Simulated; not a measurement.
## Charge state +1 of Pt_Li in LiF (Fm-3m)

One charge state (+1) of a substitutional impurity in LiF (Fm-3m), run in a cell of 54 host atoms with 1 Li taken out and 1 Pt put in.

Calculated with an electronic-structure code; plane-wave PAW DFT, PBEsol; relaxation and single points of a defect supercell at fixed charge in a uniform background.

### Step 1. The starting structure

The cell holds 54 atoms: 26 Li, 27 F and 1 Pt. Its edges and angles: a = 8.499 Å, b = 8.499 Å, c = 8.499 Å, α = 60.0°, β = 60.0°, γ = 60.0°. It derives from LiF (space group Fm-3m). Nearest the centre at fractional (0.667, 0.667, 0.333): Pt51 at 0.00 Å, F28 at 2.00 Å, F34 at 2.00 Å, F32 at 2.00 Å, F44 at 2.00 Å, F46 at 2.00 Å, F50 at 2.00 Å, Li13 at 2.83 Å. The cell carries charge +1.

Screening for the image-charge correction: ε∞ = 2.09, ε0 = 9.46, from a response run on this crystal (DFPT, PBEsol) at that run's own cell.

The cell's shortest repeat is 8.5 Å.

Spin is on, and the cell's moment is fixed at 2 μB.

### Step 2. Geometry, PBEsol

Random displacements of about 0.05 Å break the site symmetry at the start, so that the relaxation can reach a distorted minimum if there is one. Forces are taken at one point at (¼, ¼, ¼). The cell holds 1 electron fewer than the neutral one, with a uniform background that keeps it neutral on the whole. The moment is locked at 2 μB to get this spin state; other moments, where tried, are runs of their own.

qp1_M2.relax/input.yaml reads:

```yaml
crystal:
  lattice:
    - [0.0, 6.00988155, 6.00988155]
    - [6.00988155, 0.0, 6.00988155]
    - [6.00988155, 6.00988155, 0.0]
  atoms:
    - { symbol: Li, position: [0.0, 0.0, 0.0] }
    - { symbol: F, position: [0.16666667, 0.16666667, 0.16666667] }
    - { symbol: Li, position: [0.0, 0.0, 0.33333333] }
    - { symbol: F, position: [0.16666667, 0.16666667, 0.5] }
    - { symbol: Li, position: [0.0, 0.0, 0.66666667] }
    - { symbol: F, position: [0.16666667, 0.16666667, 0.83333333] }
    - { symbol: Li, position: [0.0, 0.33333333, 0.0] }
    - { symbol: F, position: [0.16666667, 0.5, 0.16666667] }
    - { symbol: Li, position: [0.0, 0.33333333, 0.33333333] }
    - { symbol: F, position: [0.16666667, 0.5, 0.5] }
    - { symbol: Li, position: [0.0, 0.33333333, 0.66666667] }
    - { symbol: F, position: [0.16666667, 0.5, 0.83333333] }
    - { symbol: Li, position: [0.0, 0.66666667, 0.0] }
    - { symbol: F, position: [0.16666667, 0.83333333, 0.16666667] }
    - { symbol: Li, position: [0.0, 0.66666667, 0.33333333] }
    - { symbol: F, position: [0.16666667, 0.83333333, 0.5] }
    - { symbol: Li, position: [0.0, 0.66666667, 0.66666667] }
    - { symbol: F, position: [0.16666667, 0.83333333, 0.83333333] }
    - { symbol: Li, position: [0.33333333, 0.0, 0.0] }
    - { symbol: F, position: [0.5, 0.16666667, 0.16666667] }
    - { symbol: Li, position: [0.33333333, 0.0, 0.33333333] }
    - { symbol: F, position: [0.5, 0.16666667, 0.5] }
    - { symbol: Li, position: [0.33333333, 0.0, 0.66666667] }
    - { symbol: F, position: [0.5, 0.16666667, 0.83333333] }
    - { symbol: Li, position: [0.33333333, 0.33333333, 0.0] }
    - { symbol: F, position: [0.5, 0.5, 0.16666667] }
    - { symbol: Li, position: [0.33333333, 0.33333333, 0.33333333] }
    - { symbol: F, position: [0.5, 0.5, 0.5] }
    - { symbol: Li, position: [0.33333333, 0.33333333, 0.66666667] }
    - { symbol: F, position: [0.5, 0.5, 0.83333333] }
    - { symbol: Li, position: [0.33333333, 0.66666667, 0.0] }
    - { symbol: F, position: [0.5, 0.83333333, 0.16666667] }
    - { symbol: Li, position: [0.33333333, 0.66666667, 0.33333333] }
    - { symbol: F, position: [0.5, 0.83333333, 0.5] }
    - { symbol: Li, position: [0.33333333, 0.66666667, 0.66666667] }
    - { symbol: F, position: [0.5, 0.83333333, 0.83333333] }
    - { symbol: Li, position: [0.66666667, 0.0, 0.0] }
    - { symbol: F, position: [0.83333333, 0.16666667, 0.16666667] }
    - { symbol: Li, position: [0.66666667, 0.0, 0.33333333] }
    - { symbol: F, position: [0.83333333, 0.16666667, 0.5] }
    - { symbol: Li, position: [0.66666667, 0.0, 0.66666667] }
    - { symbol: F, position: [0.83333333, 0.16666667, 0.83333333] }
    - { symbol: Li, position: [0.66666667, 0.33333333, 0.0] }
    - { symbol: F, position: [0.83333333, 0.5, 0.16666667] }
    - { symbol: Li, position: [0.66666667, 0.33333333, 0.33333333] }
    - { symbol: F, position: [0.83333333, 0.5, 0.5] }
    - { symbol: Li, position: [0.66666667, 0.33333333, 0.66666667] }
    - { symbol: F, position: [0.83333333, 0.5, 0.83333333] }
    - { symbol: Li, position: [0.66666667, 0.66666667, 0.0] }
    - { symbol: F, position: [0.83333333, 0.83333333, 0.16666667] }
    - { symbol: Pt, position: [0.66666667, 0.66666667, 0.33333333] }
    - { symbol: F, position: [0.83333333, 0.83333333, 0.5] }
    - { symbol: Li, position: [0.66666667, 0.66666667, 0.66666667] }
    - { symbol: F, position: [0.83333333, 0.83333333, 0.83333333] }
  host:
    repeats: [3, 3, 3]
    atoms:
      - { symbol: Li, position: [0.0, 0.0, 0.0] }
      - { symbol: F, position: [0.5, 0.5, 0.5] }
total_charge: 1
basis:
  ecutwfc: 420
  xc_grid: 2
hamiltonian:
  xc: pbesol
  pseudopotentials: { kind: paw, paw: { folder: soft_1 }, xc_functional: pbe }
kpoints:
  mp_grid: { grid: [1, 1, 1], shift: [0.25, 0.25, 0.25] }
magnetization:
  spin_polarized: true
  initial_magnetization: 2
  spin_locking: { lock_magnetization: hard }
scf:
  occupations: { method: fixed }
  max_iter: 100
output:
  forces: true
  charged_corrections:
    epsilon: 2.09
    static_epsilon: 9.46
    defect_position: [0.666667, 0.666667, 0.333333]
relax:
  f_tol: 0.02
  max_steps: 80
  random_displacement: { amplitude: 0.05, seed: 8001 }
checkpoint:
  write: "../qp1_M2.relax.run"
  compress: false
  write_wavefunctions: true
  write_every: 100000
```

The run is started by

```sh
dft run input.yaml --threads 4 --pin off --max-ram 7536MiB --backend cpu --events-out ev --progress --plain --runs-dir out
```

Numbers of over 12 decimals in the logs are rounded to 6 here.

Log:

```text
[... repeated set-up lines and file paths are left out, and long positions are rounded to six places ...]
Engine: dft, aarch64-unknown-linux-gnu
Pseudopotentials: kind: paw
Pseudopotential: Li, paw, valence charge 3, recommended cutoff 420 eV (normal), soft_1/Li.paw
Pseudopotential: F, paw, valence charge 7, recommended cutoff 420 eV (normal), soft_1/F.paw
Pseudopotential: Pt, paw, valence charge 18, recommended cutoff 420 eV (normal), soft_1/Pt.paw
Functional definition: PBEsol
  exchange = pbesol_x
  correlation = pbesol_c
Crystal: 54 atoms, lattice volume = 434.138 Å³
Basis set: ecut = 420 eV, 8441 PW (Γ), exchange–correlation on 120×120×120 points (8 copies of the dense FFT grid, shifted against one another)
Bands: 197, of which v1, the nominal top of the filled ones, is band 142 counted from 1 (141 counted from 0)
Symmetry: 1 space group operations
k-points: 1
Non-local potential: Li, projectors of the file, l = 0: 3, l = 1: 2, l = 2: 1
Non-local potential: F, projectors of the file, l = 0: 2, l = 1: 2, l = 2: 1
Non-local potential: Pt, projectors of the file, l = 0: 3, l = 1: 2, l = 2: 2, l = 3: 1
PAW form: soft (Blöchl's): semilocal exchange-correlation on the pseudo side does not see the compensation charge
PAW frozen core: F, regenerated for the run's functional, and the local potential with it (the file was generated under x = pbe(κ = 0.804, μ = 0.219515), c = pbe(β = 0.066725))
PAW frozen core: Pt, regenerated for the run's functional, and the local potential with it (the file was generated under x = pbe(κ = 0.804, μ = 0.219515), c = pbe(β = 0.066725))
PAW one-centre angular grid: Li, 110 points (default); XC on 64 Gauss nodes
PAW one-centre angular grid: F, 110 points (default); XC on 64 Gauss nodes
PAW one-centre angular grid: Pt, 590 points (default); XC on 64 Gauss nodes
Initial density: superposition of atomic densities (chi_scale 0.1, normalization cell, long waves kept (reshape's long-wave potential 0.44 eV rms))
Starting moments: Σ|m| = 2 μB on 54 of 54 sites
Initial wavefunctions: pseudopotential atomic-orbital guess
Functional: x = pbesol(κ = 0.804, μ = 0.123457), c = pbesol(β = 0.046)
SCF iter   1: F=—  HF=-39355.635369 eV  |F-HF|=—  |Δ(HF+E_count)|=         —  Δρ=4.65e-2 (↑4.65e-2 ↓4.54e-2)  dr2=2.64e1  dr2_m=1.16e0  M=2.000 μB ∫|m|=2.076 μB  β_m=0.30  ethr=3.10e-3  ⟨swp⟩=5.0  Hψ=1180  notcnv=0  defer=94
preconditioner: auto → Resta (q_TF=auto, 2.542 Å⁻¹)  ε∞=2.9  [insulator: Δε(μ)=2.325 eV  Ē_g=19.282 eV  n_scr=112 (ndim 8)  ℏωp=26.7 eV  f_vac=0.000  ε∞_Penn≈2.9]
spin=Collinear: Resta preconditioning applied to the charge; magnetization (m = ρ↑ − ρ↓) channel mixes plain (no charge-response kernel on spin).
SCF iter   2: F=—  HF=-39352.344811 eV  |F-HF|=—  |Δ(HF+E_count)|=    3.29e0  Δρ=2.83e-2 (↑2.83e-2 ↓2.76e-2)  dr2=6.36e0  dr2_m=7.98e-1  M=2.000 μB ∫|m|=2.074 μB  β_m=0.43  ethr=3.10e-3  ⟨swp⟩=2.5  Hψ=703  notcnv=0  defer=103
SCF iter   3: F=—  HF=-39353.381235 eV  |F-HF|=—  |Δ(HF+E_count)|=    1.04e0  Δρ=1.32e-2 (↑1.07e-2 ↓1.32e-2)  dr2=1.06e0  dr2_m=1.58e-1  M=2.000 μB ∫|m|=2.073 μB  β_m=0.60  ethr=2.24e-3  ⟨swp⟩=2.5  Hψ=700  notcnv=0  defer=106
SCF iter   4: F=—  HF=-39353.743171 eV  |F-HF|=—  |Δ(HF+E_count)|=   3.62e-1  Δρ=2.65e-3 (↑2.29e-3 ↓2.65e-3)  dr2=7.40e-2  dr2_m=1.42e-3  M=2.000 μB ∫|m|=2.077 μB  β_m=0.61  ethr=3.73e-4  ⟨swp⟩=2.5  Hψ=679  notcnv=0  defer=106
SCF iter   5: F=—  HF=-39353.753077 eV  |F-HF|=—  |Δ(HF+E_count)|=   9.91e-3  Δρ=6.91e-4 (↑6.91e-4 ↓6.67e-4)  dr2=5.27e-3  dr2_m=1.50e-4  M=2.000 μB ∫|m|=2.078 μB  β_m=0.72  ethr=2.60e-5  ⟨swp⟩=2.0  Hψ=525  notcnv=0  defer=106
SCF iter   6: F=—  HF=-39353.759111 eV  |F-HF|=—  |Δ(HF+E_count)|=   6.03e-3  Δρ=3.86e-4 (↑3.56e-4 ↓3.86e-4)  dr2=9.34e-4  dr2_m=3.55e-5  M=2.000 μB ∫|m|=2.077 μB  β_m=0.71  ethr=1.86e-6  ⟨swp⟩=2.5  Hψ=501  notcnv=0  defer=106
SCF iter   7: F=—  HF=-39353.759502 eV  |F-HF|=—  |Δ(HF+E_count)|=   3.91e-4  Δρ=8.84e-5 (↑4.93e-5 ↓8.84e-5)  dr2=5.46e-5  dr2_m=5.12e-6  M=2.000 μB ∫|m|=2.077 μB  β_m=0.72  ethr=3.29e-7  ⟨swp⟩=2.0  Hψ=522  notcnv=0  defer=106
SCF iter   8: F=-39353.759518 eV  HF=-39353.759517 eV  |F-HF|=1.39e-6  |Δ(HF+E_count)|=   1.53e-5  Δρ=2.42e-5 (↑1.92e-5 ↓2.42e-5)  dr2=4.30e-6  dr2_m=3.75e-7  M=2.000 μB ∫|m|=2.077 μB  ethr=3.52e-9  ⟨swp⟩=4.0  Hψ=978  notcnv=0
SCF 1 converged in 8 iterations: F = -39353.759518 eV  dr2 = 4.30e-6
  greatest PAW one-centre occupation: 1.000 electrons in one spin orbital (limit 2), on the Pt atom at site 50 (counted from 0), in its partial waves of l = 0
relax step   1: F+E_penalty+E_count = -39353.75951830 eV  Δ(F+E_penalty+E_count) = +0.000e0 eV  max|allowed force component| = 4.466e0 eV/Å  Δτ_max = 0.0000 Å  (8 SCF iters, dr2 threshold 1.00e-5 eV, accepted)
[... the SCF cycles and remarks between the steps are left out from here to the last step ...]
relax step   2: F+E_penalty+E_count = -39355.79198335 eV  Δ(F+E_penalty+E_count) = -2.032e0 eV  max|allowed force component| = 8.672e-1 eV/Å  Δτ_max = 0.1393 Å  (5 SCF iters, dr2 threshold 1.00e-4 eV, accepted)
relax step   3: F+E_penalty+E_count = -39356.11360972 eV  Δ(F+E_penalty+E_count) = -3.216e-1 eV  max|allowed force component| = 2.490e-2 eV/Å  Δτ_max = 0.0805 Å  (6 SCF iters, dr2 threshold 4.70e-5 eV, accepted)
relax step   4: F+E_penalty+E_count = -39356.11361371 eV  Δ(F+E_penalty+E_count) = -3.987e-6 eV  max|allowed force component| = 2.455e-2 eV/Å  Δτ_max = 0.0000 Å  (4 SCF iters, accepted)
SCF iter   1: F=—  HF=-39356.113400 eV  |F-HF|=—  |Δ(HF+E_count)|=         —  Δρ=3.86e-4 (↑2.97e-4 ↓3.86e-4)  dr2=8.24e-4  dr2_m=4.13e-5  M=2.000 μB ∫|m|=2.087 μB  β_m=0.30  ethr=3.65e-6  ⟨swp⟩=4.0  Hψ=708  notcnv=0  defer=106
SCF iter   2: F=—  HF=-39356.113554 eV  |F-HF|=—  |Δ(HF+E_count)|=   1.54e-4  Δρ=2.74e-4 (↑2.10e-4 ↓2.74e-4)  dr2=4.28e-4  dr2_m=2.09e-5  M=2.000 μB ∫|m|=2.087 μB  β_m=0.65  ethr=2.90e-7  ⟨swp⟩=1.0  Hψ=410  notcnv=0  defer=103
SCF iter   3: F=—  HF=-39356.113739 eV  |F-HF|=—  |Δ(HF+E_count)|=   1.85e-4  Δρ=4.95e-5 (↑4.37e-5 ↓4.95e-5)  dr2=2.68e-5  dr2_m=1.56e-7  M=2.000 μB ∫|m|=2.087 μB  β_m=0.59  ethr=1.51e-7  ⟨swp⟩=2.5  Hψ=560  notcnv=0  defer=97
SCF iter   4: F=—  HF=-39356.114386 eV  |F-HF|=—  |Δ(HF+E_count)|=   6.47e-4  Δρ=1.29e-5 (↑1.17e-5 ↓1.29e-5)  dr2=1.62e-6  dr2_m=2.46e-8  M=2.000 μB ∫|m|=2.087 μB  β_m=0.74  ethr=9.45e-9  ⟨swp⟩=2.0  Hψ=521  notcnv=0  defer=97
SCF iter   5: F=—  HF=-39356.114387 eV  |F-HF|=—  |Δ(HF+E_count)|=   9.13e-7  Δρ=4.80e-6 (↑4.51e-6 ↓4.80e-6)  dr2=2.14e-7  dr2_m=1.23e-9  M=2.000 μB ∫|m|=2.087 μB  β_m=0.72  ethr=5.72e-10  ⟨swp⟩=2.0  Hψ=579  notcnv=0  defer=97
SCF iter   6: F=-39356.114387 eV  HF=-39356.114387 eV  |F-HF|=9.60e-10  |Δ(HF+E_count)|=   4.26e-8  Δρ=1.83e-6 (↑1.62e-6 ↓1.83e-6)  dr2=3.11e-8  dr2_m=2.58e-10  M=2.000 μB ∫|m|=2.087 μB  ethr=3.52e-11  ⟨swp⟩=3.0  Hψ=968  notcnv=0
SCF 5 converged in 6 iterations: F = -39356.114387 eV  dr2 = 3.11e-8
relax step   5: F+E_penalty+E_count = -39356.11438696 eV  Δ(F+E_penalty+E_count) = -7.732e-4 eV  max|allowed force component| = 2.231e-3 eV/Å  Δτ_max = 0.0059 Å  (6 SCF iters, accepted)
NSCF: frozen V_eff on 1 k-points
the band table was solved once a step of the walk had ended and its energy, with any forces and stress, was formed, with the checks that follow a solve (1886 applications of the Hamiltonian). They found nothing against the state; [...]
SCF converged after 6 iterations
Stability checked in part: among states of this total moment the steps that led to this state did not find it unstable. No probe was made; neither looks for a lower state of another moment (fixed_total_moment; see scf.lower_state_search)
Magnetization: 2.0000 μB (143.0000 up, 141.0000 down)
Absolute magnetization: 2.0874 μB (∫|ρ↑−ρ↓|, with the PAW one-centre terms)
Spin contamination: 0.0013 ħ² per cell (⟨S²⟩ above its minimum at these occupations)
Per-site moments (μB) at R_I (Å): [(0.00166362, 0.786683), (0.00152569, 0.799830), (-9.203536136799969e-6, 0.825702), [... 51 left out ...]
Free energy (F): -39356.114387 eV
Harris-Foulkes:  -39356.114387 eV  (|F-HF|=9.60e-10)
Internal energy: -39356.114387 eV  (E = F + TS)
E sigma→0 (E₀):  -39356.114387 eV
Fermi energy:    4.960597 (↑ 4.960597, ↓ 3.828026) eV
--- Per-component energies (eV) ---
  E_band       = -3314.399347
  E_kinetic    = 6399.017362
  E_local      = -19781.463493  (includes V_loc(G=0)·N_el)
  E_nonlocal   = 2069.671639
  E_hartree    = 6977.056975
  E_xc         = -2530.104829
  E_vxc        = -3240.869790  (∫ρ·V_xc dr)
  E_paw        = -15287.228177  (= ΣΔE_a)
  E_vpaw       = -2714.895929  (= ΣTr[D̂ρ^β])
  E_aug_tail   = 0.026436  (compensation charges beyond the density's cutoff)
  E_ewald      = -17204.523282
  E_core_change = 1.432983  (= ΣΔE_core)
  E_smearing   = -0.000000  (= −TS)
  E_closure    = -0.000000  (closes the sum)
  E_deformation_potential = 16.411055  (in the stress; not in F)
  Σ components = -39356.114387   (vs F -39356.114387, Δ=0.00e0)
--- Forces (eV/Å), atoms counted from 1 ---
  atom   1  Li     0.00025231     0.00021325     0.00092580
  atom   2  F      0.00111343     0.00055956     0.00031486
  [... 25 atoms left out ...]
  atom  28  F     -0.00156061    -0.00174327    -0.00001567
  [... 3 atoms left out ...]
  atom  32  F     -0.00165521     0.00014678    -0.00155187
  [... 1 atom left out ...]
  atom  34  F      0.00045031     0.00187611     0.00137951
  atom  35  Li    -0.00099448     0.00036473     0.00068037
  [... 8 atoms left out ...]
  atom  44  F     -0.00043231    -0.00223009    -0.00127303
  [... 1 atom left out ...]
  atom  46  F      0.00159028    -0.00062616     0.00150984
  atom  47  Li     0.00005830    -0.00036000     0.00121883
  [... 2 atoms left out ...]
  atom  50  F      0.00155734     0.00190040    -0.00003480
  atom  51  Pt    -0.00006075     0.00037813     0.00037865
  [... 1 atom left out ...]
  atom  53  Li     0.00082386     0.00083007     0.00071491
  [... 1 atom left out ...]
  max |Σ_I F_I| component: 8.81e-5 eV/Å
--- Charged-cell corrections in eV (Makov–Payne, q = +1.000 e, ε = 9.460) ---
  F (periodic)     = -39356.114387  (uncorrected; the corrections below are reported, never added to it)
  E_corr1          = +0.290309  (monopole, q²α_M/2εL)
  F Makov-Payne    = -39355.824078  (F + E_corr1; no measured alignment; for a localised charge, not one spread in a band: unchecked)
  no potential alignment in this run, which stands beside a crystal: run the host's input off dft write-host-input, and read the two finished runs by dft place-levels (neither reads a slab, a wire or a sheet, whose cell leaves a vacuum)
--- Band table (eV) ---
  k-point 0 ↑: bands = ["-93.3500", "-47.6357", "-47.6356", "-47.6307", [... 189 left out ...] "19.1861", "19.3000", "19.3259", "19.4481"]
  k-point 0 ↓: bands = ["-92.5191", "-46.6263", "-46.6262", "-46.6244", [... 189 left out ...] "19.2008", "19.3391", "19.3427", "19.4670"]
--- Relaxed structure (5 steps of the walk, 5 accepted, 0 SCFs on fresh bases) ---
  F+E_penalty+E_count = -39356.11438696 eV   max|allowed force component| = 2.231e-3 eV/Å
  atoms:
    - { symbol: Li, position: [0.004546, 0.005254, -0.005206] }
    - { symbol: F, position: [0.166400, 0.167086, 0.165668] }
    [... 25 atoms left out ...]
    - { symbol: F, position: [0.486887, 0.487581, 0.512451] }
    [... 3 atoms left out ...]
    - { symbol: F, position: [0.486883, 0.846556, 0.153468] }
    [... 1 atom left out ...]
    - { symbol: F, position: [0.486914, 0.846609, 0.512466] }
    - { symbol: Li, position: [0.321465, 0.667116, 0.677870] }
    [... 8 atoms left out ...]
    - { symbol: F, position: [0.845845, 0.487569, 0.153506] }
    [... 1 atom left out ...]
    - { symbol: F, position: [0.845868, 0.487638, 0.512489] }
    - { symbol: Li, position: [0.666360, 0.322205, 0.677858] }
    [... 2 atoms left out ...]
    - { symbol: F, position: [0.845857, 0.846613, 0.153497] }
    - { symbol: Pt, position: [0.666370, 0.667094, 0.332982] }
    [... 1 atom left out ...]
    - { symbol: Li, position: [0.666389, 0.667101, 0.677851] }
    [... 1 atom left out ...]
```

Run time: 34 s. Hardware: 4 threads of Arm Neoverse V1, shared host; peak memory 1.3 GiB.

The steps of the relaxation:

```
step  energy less that of the first step (eV)  largest force component (eV/Å)
   1                                   0.0000                          4.4658
   2                                  -2.0325                          0.8672
   3                                  -2.3541                          0.0249
   4                                  -2.3541                          0.0245
   5                                  -2.3549                          0.0022
```

The atoms that moved most (Å, from the sites as typed, ahead of the random displacement, the mean shift of all atoms taken out):

```
atom      dx      dy      dz  length
 F28   0.000   0.000  -0.154   0.154
 F46   0.000   0.154   0.000   0.154
 F34   0.154   0.000   0.000   0.154
 F32   0.000  -0.154   0.000   0.154
 F44  -0.154   0.000   0.000   0.154
 F50   0.000   0.000   0.154   0.154
Li35   0.070   0.000  -0.069   0.098
Li37   0.000  -0.069   0.070   0.098
```

The largest force component ends at 0.0022 eV/Å, within the tolerance of 0.02 eV/Å. The energy fell by 2.35 eV, counted from the randomly displaced start.

Neighbours of Pt51 at the end:

```
atom  distance (Å)
 F28         2.158
 F34         2.158
 F32         2.158
 F44         2.158
 F46         2.158
 F50         2.158
Li33         2.931
Li15         2.931
Li39         2.931
Li49         2.931
Li13         2.931
Li47         2.931
Li53         2.931
Li21         2.931
 Li9         2.931
Li45         2.931
```

(Continued in part 2 of 2.)

[Logs are printed without paths, hosts, clocks, repeated set-up lines and the standing remarks that a program may print on its own settings, such as how far it seeks lower states.]

[Hosts, paths, dates, database ids (printed as entryN), source tags and the programs' standing remarks are cut or masked in the printed files.]

[A defect's name tells the site on which it was built; relaxed atoms can leave that site.]

[For some hosts the program warned that the k-mesh of the response run may be too coarse for force constants and the static dielectric constant; such warnings are not shown here.]
